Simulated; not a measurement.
# Pt (Fm-3m, 1 atom in the cell): phonons and vibrational spectra, part 2 of 2

How does Pt (Fm-3m, 1 atom in the cell) vibrate, and is this structure a minimum?

DFT PBEsol, scalar-relativistic, plane waves, PAW.

So far. Step 3 (Relaxing to small forces for the phonons): The forces vanish by symmetry and the pressure is 0.000 GPa, within the tolerances set. The cell now holds 15.03 Å³/atom. The relaxed cell has a = 3.918 Å (conventional setting).

## 4. The dispersion

Stability and thermal properties need the whole zone. Linear response on a 4×4×4 q mesh gives force constants as far as a supercell of that size would.

Input file input.yaml:

```yaml
crystal:
  lattice:
    - [0.0, 1.9589402923, 1.9589402923]
    - [1.9589402923, 0.0, 1.9589402923]
    - [1.9589402923, 1.9589402923, 0.0]
  atoms:
    - { symbol: Pt, position: [0.0, 0.0, 0.0] }
kpoints:
  mp_grid: { grid: [24, 24, 24] }
hamiltonian:
  xc: pbesol
scf:
  occupations: { method: methfessel_paxton, width: 0.2 }
output:
  eigenvalues: true
phonons:
  method: dfpt
  qmesh: [4, 4, 4]
  temperatures: { t_max: 1000, t_step: 50 }
  qpath:
    path:
      - [[0.0, 0.0, 0.0], [0.5, 0.0, 0.5], [0.625, 0.25, 0.625]]
      - [[0.375, 0.375, 0.75], [0.0, 0.0, 0.0], [0.5, 0.5, 0.5], [0.5, 0.25, 0.75], [0.5, 0.0, 0.5]]
    npoints: 10
```

Command:

```
$ dft run input.yaml --threads 4 --pin off --max-ram 7168MiB --backend cpu --events-out ev --progress --plain --runs-dir out
```

Numbers of over 12 decimals in the logs are rounded to 6 here.

Log:

```text
[...]
Crystal: 1 atoms, lattice volume = 15.035 Å³
Basis set: ecut = 420 eV, 283 PW (Γ), exchange–correlation on 40×40×40 points (8 copies of the dense FFT grid, shifted against one another)
Bands: 13, of which v1, the nominal top of the filled ones, is band 9 counted from 1 (8 counted from 0)
Symmetry: 48 space group operations
k-points: 413 of 13824
[...]
SCF iter   1: F=—  HF=-12383.822088 eV  |F-HF|=—  |Δ(HF+E_count)|=         —  Δρ=6.86e-3  dr2=5.37e-3  ethr=1.77e-3  ⟨swp⟩=4.9  Hψ=27170  notcnv=0
[...]
SCF iter   7: F=-12383.820512 eV  HF=-12383.820512 eV  |F-HF|=0.00e0  |Δ(HF+E_count)|=  5.46e-12  S|Δr|=    0.00e0  Δρ=5.07e-8  dr2=2.91e-13  ethr=1.00e-12  ⟨swp⟩=5.0  Hψ=20020  notcnv=0
the search or the solves at the SCF's close seem to have found levels that the self-consistency loop had missed (the run counts 1). By its estimate they hold under 1e-12 electrons; where the run keeps them, the occupations were computed again with them
SCF 1 converged in 7 iterations: F = -12383.820512 eV  dr2 = 2.91e-13
[...]
NSCF: frozen V_eff on 413 k-points
[...]
DFPT response loops at q = (0, 0, 0) (fractional): preconditioner auto → Kerker (q_TF=auto, 2.811 Å⁻¹) (partly filled bands, converged f_vac=0.000); β = 1.00, the filter's whole step (`scf.mixing.beta` (0.50) is not read by the response loops under this deck's `scf.mixing.preconditioner`; to damp them name `kerker` or `kerker_dos`, under which they read `scf.mixing.beta`, and type it under 1.00, their step now; both keys bind the ground state too); Broyden in place of MSR1
[...]
phonons.qmesh, q = [0.0000, 0.2500, -0.5000]: its response loops start from zero, take more passes and end by a threshold: the memory limit or budget leaves too little room for the subspace of the ground state's own states beside the solves, or none could be made (phonons.method)
[...]
SCF converged after 7 iterations
[...]
Free energy (F): -12383.820512 eV
[...]
Internal energy: -12383.816161 eV  (E = F + TS)
E sigma→0 (E₀):  -12383.819424 eV
Entropy (-TS):   -0.004351 eV (-4.351 meV/atom)
Fermi energy:    23.316136 eV
[...]
--- Band table (eV; the first three rows and the last of 413) ---
  k-point 0: bands = [... 5 lower, 19.4866, 19.4866, 19.4866, 21.6820, 21.6820, 37.8769, 42.8285, 42.8285]
  k-point 1: bands = [... 5 lower, 19.4541, 19.5153, 19.5153, 21.6653, 21.6653, 37.9875, 42.4311, 42.9360]
  k-point 2: bands = [... 5 lower, 19.3644, 19.5957, 19.5957, 21.6231, 21.6231, 38.3030, 41.5053, 43.2531]
  k-point 412: bands = [... 5 lower, 18.7073, 18.7073, 21.2952, 23.8263, 30.4161, 31.5719, 31.5719, 35.3591]
--- Phonons (Γ-DFPT): 1 representative perturbation + reference (Σ response iterations 3) ---
  ASR residual: 6.263e-5 → 0.000e0 eV/Å²; symmetrization residual: 5.609e-12 eV/Å²
  ASR residual per site (eV/Å²): 6.26e-5
  Γ frequencies (cm⁻¹): 0.00 0.00 0.00
--- Phonons (arbitrary-q DFPT): 8 irreducible q on the 4×4×4 mesh ---
  q = [0.0000, 0.0000, 0.0000] (star 1, of the zone-centre solve; hermiticity 3.10e-9, symmetrization 8.96e-8): -0.00 -0.00 0.00
  q = [0.0000, 0.0000, 0.2500] (star 8, 1 solved perturbation on 7200 of 13824 k-point pairs; hermiticity 1.18e-13, symmetrization 4.32e-13): 54.99 54.99 134.79
[...]
q = [0.0000, 0.2500, 0.2500] (star 6, 2 solved perturbations in 5784 linear systems a pass and spin channel, the states on 3756 of 13824 k-point pairs; hermiticity 9.94e-14, symmetrization 9.05e-14): 79.96 79.96 138.87
[...]
sum rule: each row above includes the acoustic sum rule's correction from the zone centre's row sums; it moved no ω² by more than (0.30 cm⁻¹)²
  mesh force constants: q→R imaginary residual 0.00e0; ASR residual 6.263e-5 → 0.000e0 eV/Å²; symmetrization residual 5.329e-15 eV/Å²
  interpolated dispersion: 62 rows × 3 modes
  density of states and harmonic sums: on the 28×28×28 q-mesh, interpolated from the force constants of a 4×4×4 supercell (no non-analytic term)
  largest difference from the sums on the solved wave vectors: F 1.47e-2 eV, S 1.87e-5 and C_V 4.19e-6 eV/K
  zero-point energy: 0.022612 eV/cell   skipped modes (ω ≤ 0): 3   left out of the sums: 4.56e-5 of the cell's modes: C_V's classical limit lies that fraction below 3 k_B per atom; for a crystal, a wire or a layer, F and S can be off by more, and a phonons.interpolated_qmesh denser along its periods is the remedy for the sampling
```

The job ended after 4.8 min (4 threads of Intel Xeon Platinum 8375C at 2.90GHz (Ice Lake), shared host; peak memory 4.5 GiB).

Reading the cycles: dr2 is the Hartree energy of the density residual (eV), the measure of convergence; HF is the Harris–Foulkes estimate of the energy, which meets the free energy F at convergence.

Numbers from this step:

| Item | Value |
| --- | --- |
| sum-rule residual before enforcement | 6.26e-5 eV/Å² |
| lowest frequency on the path | 0 cm⁻¹ |
| highest frequency on the path or at a solved wavevector | 198.2 cm⁻¹ |
| mean frequency | 121.6 cm⁻¹ |
| Debye temperature (second moment) | 239 K |
| logarithmic mean frequency | 113.2 cm⁻¹ |
| lowest mode on the q mesh (acoustic modes at Γ apart) | 54.99 cm⁻¹ |
| zero-point energy per atom | 22.61 meV |
| heat capacity at 300 K | 24.17 J/(mol atoms K) |
| vibrational entropy at 300 K | 40.57 J/(mol atoms K) |

Frequencies (cm⁻¹) solved at each irreducible wavevector; negative means imaginary. Frequencies by wavevector, by row:

```csv
q in reciprocal lattice units,star,mode 1,mode 2,mode 3
0 0 0,1,0,0,0
0 0 0.25,8,55,55,134.8
0 0 -0.5,4,95.8,95.8,198.2
0 0.25 0.25,6,80,80,138.9
0 0.25 -0.5,24,109.8,116.9,180.3
0 0.25 -0.25,12,75.8,114.9,167.3
0 -0.5 -0.5,3,131.1,131.1,194.3
0.25 -0.5 -0.25,6,113,156.8,156.8
```

Interpolated from a 4×4×4 q mesh. The phonon branches at the labelled points (cm⁻¹):

```csv
point,branch 1,branch 2,branch 3
Γ,0,0,0
halfway,80,80,139
X,131,131,194
halfway,128,133,188
U,117,144,171
jump to K,117,144,171
halfway,53,83,151
Γ,0,0,0
halfway,55,55,135
L,96,96,198
halfway,100,123,180
W,113,157,157
halfway,123,137,183
X,131,131,194
```

The phonon branches as a text plot (rows in cm⁻¹):

```
    194 |           ***                         *****          **
    186 |         **   **                      *     *        *
    178 |        *       *                    *       **     *
    169 |                 *  **                         *   *
    161 |       *           *  *                         * *
    153 |                  *    *            *           ***
    145 |                **                             *   *
    136 |      *       **   *               *          *     **
    128 |           *****        *                            ***
    120 |         **     **  **                       *     **
    111 |    **  *                         *         *   ***
    103 |                  *   *  **               ** ***
     95 |       *           *                   ******
     87 |   *                   *         *    *
     78 |      *             **               *
     70 |                      *    *        *
     62 |  * **                  *
     54 |                       *        *  *
     45 |   *                     **       *
     37 |                        *   *
     29 | **                      ***   * *
     21 |                           *    *
     12 | *                          *  *
      4 |*                            **
         Γ           X  U|K            Γ         L        W     X
```

Tetrahedra on a 28×28×28 mesh, mean over bins of 2 cm-1. Interpolated from a 4×4×4 q mesh. The phonon density of states by wavenumber; read off at these points:

```csv
wavenumber (cm⁻¹),phonon density of states (1/cm⁻¹/cell)
10.0,3.8e-4
20.0,0.00147
30.0,0.00304
40.0,0.00481
50.0,0.00681
60.0,0.00915
70.0,0.0121
80.0,0.0162
90.0,0.0236
97.0,0.0382
100.0,0.0355
110.0,0.0327
120.0,0.0241
130.0,0.0210
140.0,0.0157
150.0,0.0106
160.0,0.0117
170.0,0.0309
180.0,0.0332
190.0,0.0106
```

Second derivatives of the energy by pair, one row for each kind of neighbour of each atom listed. Each entry sums the pair over the periodic images of the supercell that the q mesh stands for, and in a polar crystal it holds the long-range dipole part too. Force constants by pair, by row:

```csv
atom,neighbour,distance (Å),third of the trace (eV/Å²),along the pair's line (eV/Å²)
Pt1,itself,0,11.83,–
Pt1,Pt,2.77,-1.001,-3.559
Pt1,Pt,3.918,-0.0516,-0.303
Pt1,Pt,4.798,-0.0461,-0.1811
Pt1,Pt,5.541,0.2656,0.677
Pt1,Pt,6.195,0.0154,0.0247
Pt1,Pt,6.786,-0.0559,-0.0559
```

Harmonic thermodynamic functions per atom, from the density of states. Interpolated from a 4×4×4 q mesh. Thermodynamic functions, by row:

```csv
T (K),F_vib (meV/atom),S (J/mol-atom/K),C_V (J/mol-atom/K)
0,22.61,0,0
50,21.75,5.423,10.6
100,16.15,15.96,19.21
200,-8.8,30.93,23.27
300,-46.15,40.57,24.17
400,-91.99,47.57,24.5
500,-144.2,53.06,24.66
600,-201.6,57.56,24.75
700,-263.3,61.38,24.8
800,-328.7,64.7,24.83
900,-397.3,67.62,24.86
1000,-468.8,70.24,24.87
```

Harmonic mean-square displacement, third of the trace. Interpolated from a 4×4×4 q mesh. Mean square displacements, by row:

```csv
T (K),Pt1 U_eq (Å²)
0,8.50e-4
100,0.00181
300,0.0049
600,0.00969
```

Symmetry leaves 8 wavevectors to solve. The lowest mode among them, the acoustic zeros apart, lies at q = (0, 0, 0.25) and is real, 55.0 cm⁻¹.

## 5. Results

| Quantity | Value |
| --- | --- |
| space group after relaxation (within 0.01 Å) | Fm-3m |
| volume per atom | 15.0 Å³ |
| electronic character | no gap on this mesh |
| lowest mode on the q mesh (acoustic modes at Γ apart) | 55.0 cm⁻¹ |
| highest frequency on the path or at a solved wavevector | 198 cm⁻¹ |
| zero-point energy per atom | 22.6 meV |
| heat capacity at 300 K | 24.2 J/(mol atoms K) |
| vibrational entropy at 300 K | 40.6 J/(mol atoms K) |
| Debye temperature (second moment) | 239 K |
| imaginary modes on the 4×4×4 q mesh | none |

What this shows: The structure is a minimum as far as tested: no mode is imaginary at the 8 irreducible wavevectors of the 4×4×4 mesh, and the softest away from the acoustic zeros lies at 55 cm⁻¹. With no gap, or one that is small against the smearing, the frequencies hang on the k mesh and the smearing, most of all near Kohn anomalies. Spin-orbit coupling is left out, which can matter for the heavy elements here. These are harmonic frequencies at zero temperature: anharmonic shifts, linewidths and thermal expansion are left out.

[Logs are printed without paths, hosts, clocks, repeated set-up lines and the standing remarks that a program may print on its own settings, such as how far it seeks lower states.]

[Hosts, paths, dates, database ids (printed as entryN), source tags and the programs' standing remarks are cut or masked in the printed files.]
